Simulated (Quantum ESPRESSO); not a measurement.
# K2Se: band edges, effective masses and transport, part 2 of 5

Aim: where do the bands of K2Se have their extrema, how heavy are electrons and holes, and what Seebeck coefficient follows?

Quantum ESPRESSO 7.5; DFT LDA, scalar-relativistic, plane waves, GBRV ultrasoft pseudopotentials.

So far, gap on the ground-state mesh (eV): step 2 (a first look on a coarse mesh) 1.89.

**3. Relaxation**

Gaps and masses hang on the geometry, which is therefore relaxed at this level first.

relax.in

```
 &control
    calculation='vc-relax',
    prefix='x',
    outdir='./tmp',
    pseudo_dir='./pseudo',
    tprnfor=.true.,
    tstress=.true.,
    forc_conv_thr=2.0d-05,
    etot_conv_thr=1.0d-07,
    nstep=40,
 /
 &system
    ibrav=0,
    nat=3,
    ntyp=2,
    ecutwfc=40.0,
    ecutrho=240.0,
    occupations='fixed',
    nbnd=14,
 /
 &electrons
    conv_thr=1.0d-11,
    mixing_beta=0.7,
    electron_maxstep=100,
 /
 &ions
 /
 &cell
    press_conv_thr=0.1,
 /
ATOMIC_SPECIES
 K      39.0983  K.upf
 Se     78.9710  Se.upf
CELL_PARAMETERS angstrom
     0.000000000    3.838000000    3.838000000
     3.838000000    0.000000000    3.838000000
     3.838000000    3.838000000    0.000000000
ATOMIC_POSITIONS crystal
 K      0.250000000   0.250000000   0.250000000
 K      0.750000000   0.750000000   0.750000000
 Se     0.000000000   0.000000000   0.000000000
K_POINTS automatic
 6 6 6 0 0 0
```

Command:

```
> OMP_NUM_THREADS=1 mpirun -n 4 pw.x -nk 4 -in relax.in > relax.out
```

Log:

```text
[banner, memory and clock lines left out]
Program PWSCF v.7.5

     Message from routine setup:
     using ibrav=0 with symmetry is DISCOURAGED, use correct ibrav instead

     G-vector sticks info

     bravais-lattice index     =            0
     lattice parameter (alat)  =      10.2570  a.u.
     unit-cell volume          =     763.0298 (a.u.)^3
     number of atoms/cell      =            3
     number of atomic types    =            2
     number of electrons       =        24.00
     number of Kohn-Sham states=           14
     kinetic-energy cutoff     =      40.0000  Ry
     charge density cutoff     =     240.0000  Ry
     scf convergence threshold =      1.0E-11
     mixing beta               =       0.7000
     number of iterations used =            8  plain     mixing
     energy convergence thresh.=      1.0E-07
     force convergence thresh. =      2.0E-05
     press convergence thresh. =      1.0E-01
     Exchange-correlation= SLA  PZ   NOGX NOGC
                           (   1   1   0   0   0   0   0)
     nstep                     =           40

     celldm(1)=  10.256964  celldm(2)=   0.000000  celldm(3)=   0.000000
     celldm(4)=   0.000000  celldm(5)=   0.000000  celldm(6)=   0.000000

     crystal axes: (cart. coord. in units of alat)
               a(1) = (   0.000000   0.707107   0.707107 )
               a(2) = (   0.707107   0.000000   0.707107 )
               a(3) = (   0.707107   0.707107   0.000000 )

     reciprocal axes: (cart. coord. in units 2 pi/alat)
               b(1) = ( -0.707107  0.707107  0.707107 )
               b(2) = (  0.707107 -0.707107  0.707107 )
               b(3) = (  0.707107  0.707107 -0.707107 )

     PseudoPot. # 1 for K  read from file:
     ./pseudo/K.upf
     Pseudo is Ultrasoft + core correction, Zval =  9.0
     Using radial grid of  841 points,  6 beta functions with:
                l(1) =   0
                l(2) =   0
                l(3) =   1
                l(4) =   1
                l(5) =   2
                l(6) =   2
     Q(r) pseudized with  6 coefficients,  rinner =    1.500   1.500   1.500
                                                       1.500   1.500

     PseudoPot. # 2 for Se read from file:
     ./pseudo/Se.upf
     Pseudo is Ultrasoft + core correction, Zval =  6.0
     Using radial grid of  877 points,  6 beta functions with:
                l(1) =   0
                l(2) =   0
                l(3) =   1
                l(4) =   1
                l(5) =   2
                l(6) =   2
     Q(r) pseudized with  8 coefficients,  rinner =    1.300   1.300   1.300
                                                       1.300   1.300

     atomic species   valence    mass     pseudopotential
     K                 9.00    39.09830     K ( 1.00)
     Se                6.00    78.97100     Se( 1.00)

     48 Sym. Ops., with inversion, found

   Cartesian axes

     site n.     atom                  positions (alat units)
         1        K      tau(   1) = (   0.3535534   0.3535534   0.3535534  )
         2        K      tau(   2) = (   1.0606602   1.0606602   1.0606602  )
         3        Se     tau(   3) = (   0.0000000   0.0000000   0.0000000  )

     number of k points=    16
                       cart. coord. in units 2pi/alat
        k(    1) = (   0.0000000   0.0000000   0.0000000), wk =   0.0092593
        k(    2) = (   0.1178511   0.1178511  -0.1178511), wk =   0.0740741
        k(    3) = (   0.2357023   0.2357023  -0.2357023), wk =   0.0740741
        k(    4) = (  -0.3535534  -0.3535534   0.3535534), wk =   0.0370370
        k(    5) = (   0.2357023   0.0000000  -0.0000000), wk =   0.0555556
        k(    6) = (   0.3535534   0.1178511  -0.1178511), wk =   0.2222222
        k(    7) = (  -0.2357023  -0.4714045   0.4714045), wk =   0.2222222
        k(    8) = (  -0.1178511  -0.3535534   0.3535534), wk =   0.2222222
        k(    9) = (   0.0000000  -0.2357023   0.2357023), wk =   0.1111111
        k(   10) = (   0.4714045   0.0000000  -0.0000000), wk =   0.0555556
        k(   11) = (  -0.1178511  -0.5892557   0.5892557), wk =   0.2222222
        k(   12) = (  -0.0000000  -0.4714045   0.4714045), wk =   0.1111111
        k(   13) = (  -0.7071068   0.0000000   0.0000000), wk =   0.0277778
        k(   14) = (  -0.2357023  -0.4714045   0.7071068), wk =   0.2222222
        k(   15) = (  -0.1178511  -0.3535534   0.5892557), wk =   0.2222222
        k(   16) = (  -0.7071068   0.2357023   0.0000000), wk =   0.1111111

     Dense  grid:    47831 G-vectors     FFT dimensions: (  54,  54,  54)

     Smooth grid:    26229 G-vectors     FFT dimensions: (  45,  45,  45)

     Initial potential from superposition of free atoms

     starting charge      22.9944, renormalised to      24.0000
     Starting wfcs are   20 randomized atomic wfcs

     per-process dynamical memory:    71.6 Mb

     Self-consistent Calculation

     iteration #  1     ecut=    40.00 Ry     beta= 0.70
     Davidson diagonalization with overlap
     ethr =  1.00E-02,  avg # of iterations =  2.9

     total energy              =    -157.12514958 Ry
     estimated scf accuracy    <       0.46092418 Ry

     iteration #  2     ecut=    40.00 Ry     beta= 0.70
     Davidson diagonalization with overlap
     ethr =  1.92E-03,  avg # of iterations =  4.8

     total energy              =    -157.29049724 Ry
     estimated scf accuracy    <       0.28481695 Ry

     iteration #  3     ecut=    40.00 Ry     beta= 0.70
     Davidson diagonalization with overlap
     ethr =  1.19E-03,  avg # of iterations =  3.2

     total energy              =    -157.34633352 Ry
     estimated scf accuracy    <       0.00634766 Ry

     iteration #  4     ecut=    40.00 Ry     beta= 0.70
     Davidson diagonalization with overlap
     c_bands:  1 eigenvalues not converged
     ethr =  2.64E-05,  avg # of iterations = 12.9

     total energy              =    -157.35727446 Ry
     estimated scf accuracy    <       0.00395033 Ry

     iteration #  5     ecut=    40.00 Ry     beta= 0.70
     Davidson diagonalization with overlap
     ethr =  1.65E-05,  avg # of iterations =  4.2

     total energy              =    -157.35870215 Ry
     estimated scf accuracy    <       0.00128572 Ry

     iteration #  6     ecut=    40.00 Ry     beta= 0.70
     Davidson diagonalization with overlap
     ethr =  5.36E-06,  avg # of iterations =  3.8

     total energy              =    -157.35872598 Ry
     estimated scf accuracy    <       0.00021342 Ry

     iteration #  7     ecut=    40.00 Ry     beta= 0.70
     Davidson diagonalization with overlap
     ethr =  8.89E-07,  avg # of iterations =  6.0

[...]
1.500   1.500

     PseudoPot. # 2 for Se read from file:
     ./pseudo/Se.upf
     Pseudo is Ultrasoft + core correction, Zval =  6.0
     Using radial grid of  877 points,  6 beta functions with:
                l(1) =   0
                l(2) =   0
                l(3) =   1
                l(4) =   1
                l(5) =   2
                l(6) =   2
     Q(r) pseudized with  8 coefficients,  rinner =    1.300   1.300   1.300
                                                       1.300   1.300

     atomic species   valence    mass     pseudopotential
     K                 9.00    39.09830     K ( 1.00)
     Se                6.00    78.97100     Se( 1.00)

     48 Sym. Ops., with inversion, found

   Cartesian axes

     site n.     atom                  positions (alat units)
         1        K      tau(   1) = (   0.3411543   0.3411543   0.3411543  )
         2        K      tau(   2) = (   1.0234628   1.0234628   1.0234628  )
         3        Se     tau(   3) = (  -0.0000000   0.0000000  -0.0000000  )

     number of k points=    16
                       cart. coord. in units 2pi/alat
[...]
k(    9) = (   0.0000000  -0.2442688   0.2442688), wk =   0.1111111
        k(   10) = (   0.4885375  -0.0000000   0.0000000), wk =   0.0555556
        k(   11) = (  -0.1221344  -0.6106719   0.6106719), wk =   0.2222222
        k(   12) = (  -0.0000000  -0.4885375   0.4885375), wk =   0.1111111
        k(   13) = (  -0.7328063  -0.0000000   0.0000000), wk =   0.0277778
        k(   14) = (  -0.2442688  -0.4885375   0.7328063), wk =   0.2222222
        k(   15) = (  -0.1221344  -0.3664031   0.6106719), wk =   0.2222222
        k(   16) = (  -0.7328063   0.2442688   0.0000000), wk =   0.1111111

     Dense  grid:    43143 G-vectors     FFT dimensions: (  50,  50,  50)

     Smooth grid:    23409 G-vectors     FFT dimensions: (  40,  40,  40)

     Initial potential from superposition of free atoms

     starting charge      22.9944, renormalised to      24.0000
     Starting wfcs are   20 randomized atomic wfcs

     per-process dynamical memory:    67.3 Mb

     Self-consistent Calculation

[...]
c_bands:  3 eigenvalues not converged
     c_bands:  3 eigenvalues not converged
     c_bands:  1 eigenvalues not converged
     c_bands:  1 eigenvalues not converged
[...]
c_bands:  1 eigenvalues not converged
[...]
total energy              =    -157.36225845 Ry
[...]
iteration # 14     ecut=    40.00 Ry     beta= 0.70
     Davidson diagonalization with overlap
     ethr =  9.44E-13,  avg # of iterations =  1.3

     total energy              =    -157.36225845 Ry
     estimated scf accuracy    <          1.1E-10 Ry

     iteration # 15     ecut=    40.00 Ry     beta= 0.70
     Davidson diagonalization with overlap
     ethr =  4.47E-13,  avg # of iterations =  1.2

     total energy              =    -157.36225845 Ry
     estimated scf accuracy    <          7.8E-11 Ry

     iteration # 16     ecut=    40.00 Ry     beta= 0.70
     Davidson diagonalization with overlap
     ethr =  3.27E-13,  avg # of iterations =  4.9

     total energy              =    -157.36225845 Ry
     estimated scf accuracy    <          3.7E-12 Ry

     iteration # 17     ecut=    40.00 Ry     beta= 0.70
     Davidson diagonalization with overlap
     ethr =  1.00E-13,  avg # of iterations =  6.1

     total energy              =    -157.36225845 Ry
     estimated scf accuracy    <          1.0E-12 Ry

     iteration # 18     ecut=    40.00 Ry     beta= 0.70
     Davidson diagonalization with overlap
     ethr =  1.00E-13,  avg # of iterations =  1.9

     total energy              =    -157.36225845 Ry
     estimated scf accuracy    <          7.0E-13 Ry

     iteration # 19     ecut=    40.00 Ry     beta= 0.70
     Davidson diagonalization with overlap
     ethr =  1.00E-13,  avg # of iterations =  1.0

     total energy              =    -157.36225845 Ry
     estimated scf accuracy    <          2.0E-13 Ry

     iteration # 20     ecut=    40.00 Ry     beta= 0.70
     Davidson diagonalization with overlap
     ethr =  1.00E-13,  avg # of iterations =  1.0

     total energy              =    -157.36225845 Ry
     estimated scf accuracy    <          1.6E-13 Ry

     iteration # 21     ecut=    40.00 Ry     beta= 0.70
     Davidson diagonalization with overlap
     ethr =  1.00E-13,  avg # of iterations =  1.0

     End of self-consistent calculation

          k = 0.0000 0.0000 0.0000 (  2891 PWs)   bands (ev):

[...]
k = 0.1221 0.1221-0.1221 (  2911 PWs)   bands (ev):

[...]
k = 0.2443 0.2443-0.2443 (  2929 PWs)   bands (ev):

[...]
k =-0.3664-0.3664 0.3664 (  2914 PWs)   bands (ev):

[...]
k = 0.2443-0.0000 0.0000 (  2910 PWs)   bands (ev):

[...]
k = 0.3664 0.1221-0.1221 (  2933 PWs)   bands (ev):

[...]
k =-0.2443-0.4885 0.4885 (  2937 PWs)   bands (ev):

[...]
k =-0.1221-0.3664 0.3664 (  2922 PWs)   bands (ev):

[...]
k = 0.0000-0.2443 0.2443 (  2918 PWs)   bands (ev):

   -26.0648 -26.0046  -9.9411  -9.8307  -9.8139  -9.7901  -9.7135  -9.6089
[...]
k = 0.4885-0.0000 0.0000 (  2918 PWs)   bands (ev):

   -26.0566 -26.0115 -10.0488  -9.9409  -9.9409  -9.6396  -9.5982  -9.5982
[...]
k =-0.1221-0.6107 0.6107 (  2927 PWs)   bands (ev):

   -26.0467 -26.0207 -10.1266  -9.9410  -9.9329  -9.6184  -9.6115  -9.5819
[...]
k =-0.0000-0.4885 0.4885 (  2936 PWs)   bands (ev):

   -26.0338 -26.0337 -10.1105  -9.9154  -9.8787  -9.6818  -9.6641  -9.5717
    -7.1207   2.1924   2.3306   2.7086   6.3598   7.9847

          k =-0.7328-0.0000 0.0000 (  2954 PWs)   bands (ev):

   -26.0486 -26.0186 -10.1695  -9.9597  -9.9597  -9.5880  -9.5880  -9.5546
    -7.1096   1.8089   2.7446   2.7446   5.9177   7.6571

          k =-0.2443-0.4885 0.7328 (  2938 PWs)   bands (ev):

   -26.0490 -26.0190 -10.0557  -9.9411  -9.8543  -9.7022  -9.6506  -9.5894
    -7.1571   2.0308   2.5203   2.6809   6.4746   8.0372

          k =-0.1221-0.3664 0.6107 (  2944 PWs)   bands (ev):

   -26.0338 -26.0338 -10.1048  -9.9598  -9.7827  -9.7791  -9.6007  -9.5959
    -7.1207   2.1777   2.3465   2.7083   6.3592   8.1805

          k =-0.7328 0.2443 0.0000 (  2934 PWs)   bands (ev):

   -26.0411 -26.0261 -10.1506  -9.9806  -9.8693  -9.6843  -9.5798  -9.5622
    -7.1068   2.0283   2.4927   2.7287   6.0894   7.9699

     highest occupied, lowest unoccupied level (ev):     2.7446    4.8546

!    total energy              =    -157.36225845 Ry
     estimated scf accuracy    <          2.8E-14 Ry

     The total energy is the sum of the following terms:
     one-electron contribution =     -53.34740941 Ry
     hartree contribution      =      33.04160271 Ry
     xc contribution           =     -47.21055786 Ry
     ewald contribution        =     -89.84589389 Ry

     convergence has been achieved in  21 iterations

     Forces acting on atoms (cartesian axes, Ry/au):

     atom    1 type  1   force =     0.00000000   -0.00000000   -0.00000000
     atom    2 type  1   force =    -0.00000000    0.00000000    0.00000000
     atom    3 type  2   force =     0.00000000   -0.00000000    0.00000000

     Total force =     0.000000     Total SCF correction =     0.000000

     Computing stress (Cartesian axis) and pressure

          total   stress  (Ry/bohr**3)                   (kbar)     P=       -4.02
  -0.00002733   0.00000000   0.00000000           -4.02        0.00        0.00
   0.00000000  -0.00002733   0.00000000            0.00       -4.02        0.00
   0.00000000  -0.00000000  -0.00002733            0.00       -0.00       -4.02

     XML data file, charge density, pseudopotentials, collected wavefunctions
```

Run time: 82 s. Hardware: 4 MPI ranks of Arm Neoverse V2, shared host; peak memory 0.09 GiB; 5.5 min of CPU time.

Relaxation path:

| step | energy less that of the first step (eV) | largest force (eV/Å) | volume (Å³) |
| --- | --- | --- | --- |
| 1 | 0.0000 | 0.0000 | 113.07 |
| 2 | -0.0169 | 0.0000 | 111.79 |
| 3 | -0.0389 | 0.0000 | 109.89 |
| 4 | -0.0646 | 0.0000 | 107.09 |
| 5 | -0.0845 | 0.0000 | 102.97 |
| 6 | -0.0858 | 0.0000 | 101.49 |
| 7 | -0.0859 | 0.0000 | 101.59 |
| 8 | -0.0859 | 0.0000 | 101.59 |
| 9 | -0.0459 | 0.0000 | 101.59 |

| conventional cell, symmetrised | before | after | change |
| --- | --- | --- | --- |
| a (Å) | 7.676 | 7.407 | -3.5 % |
| b (Å) | 7.676 | 7.407 | -3.5 % |
| c (Å) | 7.676 | 7.407 | -3.5 % |
| volume (Å³/atom) | 37.69 | 33.86 | -10.2 % |

Final coordinates:

```
CELL_PARAMETERS angstrom
0.00000 3.70340 3.70340
3.70340 0.00000 3.70340
3.70340 3.70340 0.00000
ATOMIC_POSITIONS crystal
K 0.25000 0.25000 0.25000
K 0.75000 0.75000 0.75000
Se 0.00000 0.00000 0.00000
```

This step gave:

```yaml
free_energy: -2141.0226 eV
energy_per_atom: -713.6742 eV
volume_per_atom: 33.86 Å³
pressure: -0.4020 GPa
gap_on_the_ground_state_mesh: 2.110 eV
```

The cell shrank by 10.2 % in volume.

[end of part 2 of 5]

[Launcher and loader lines and one remark on files are left out of these logs.]

[Logs are printed without paths, hosts, clocks, repeated set-up lines and the standing remarks that a program may print on its own settings, such as how far it seeks lower states.]

[Hosts, paths, dates, database ids (printed as entryN), source tags and the programs' standing remarks are cut or masked in the printed files.]
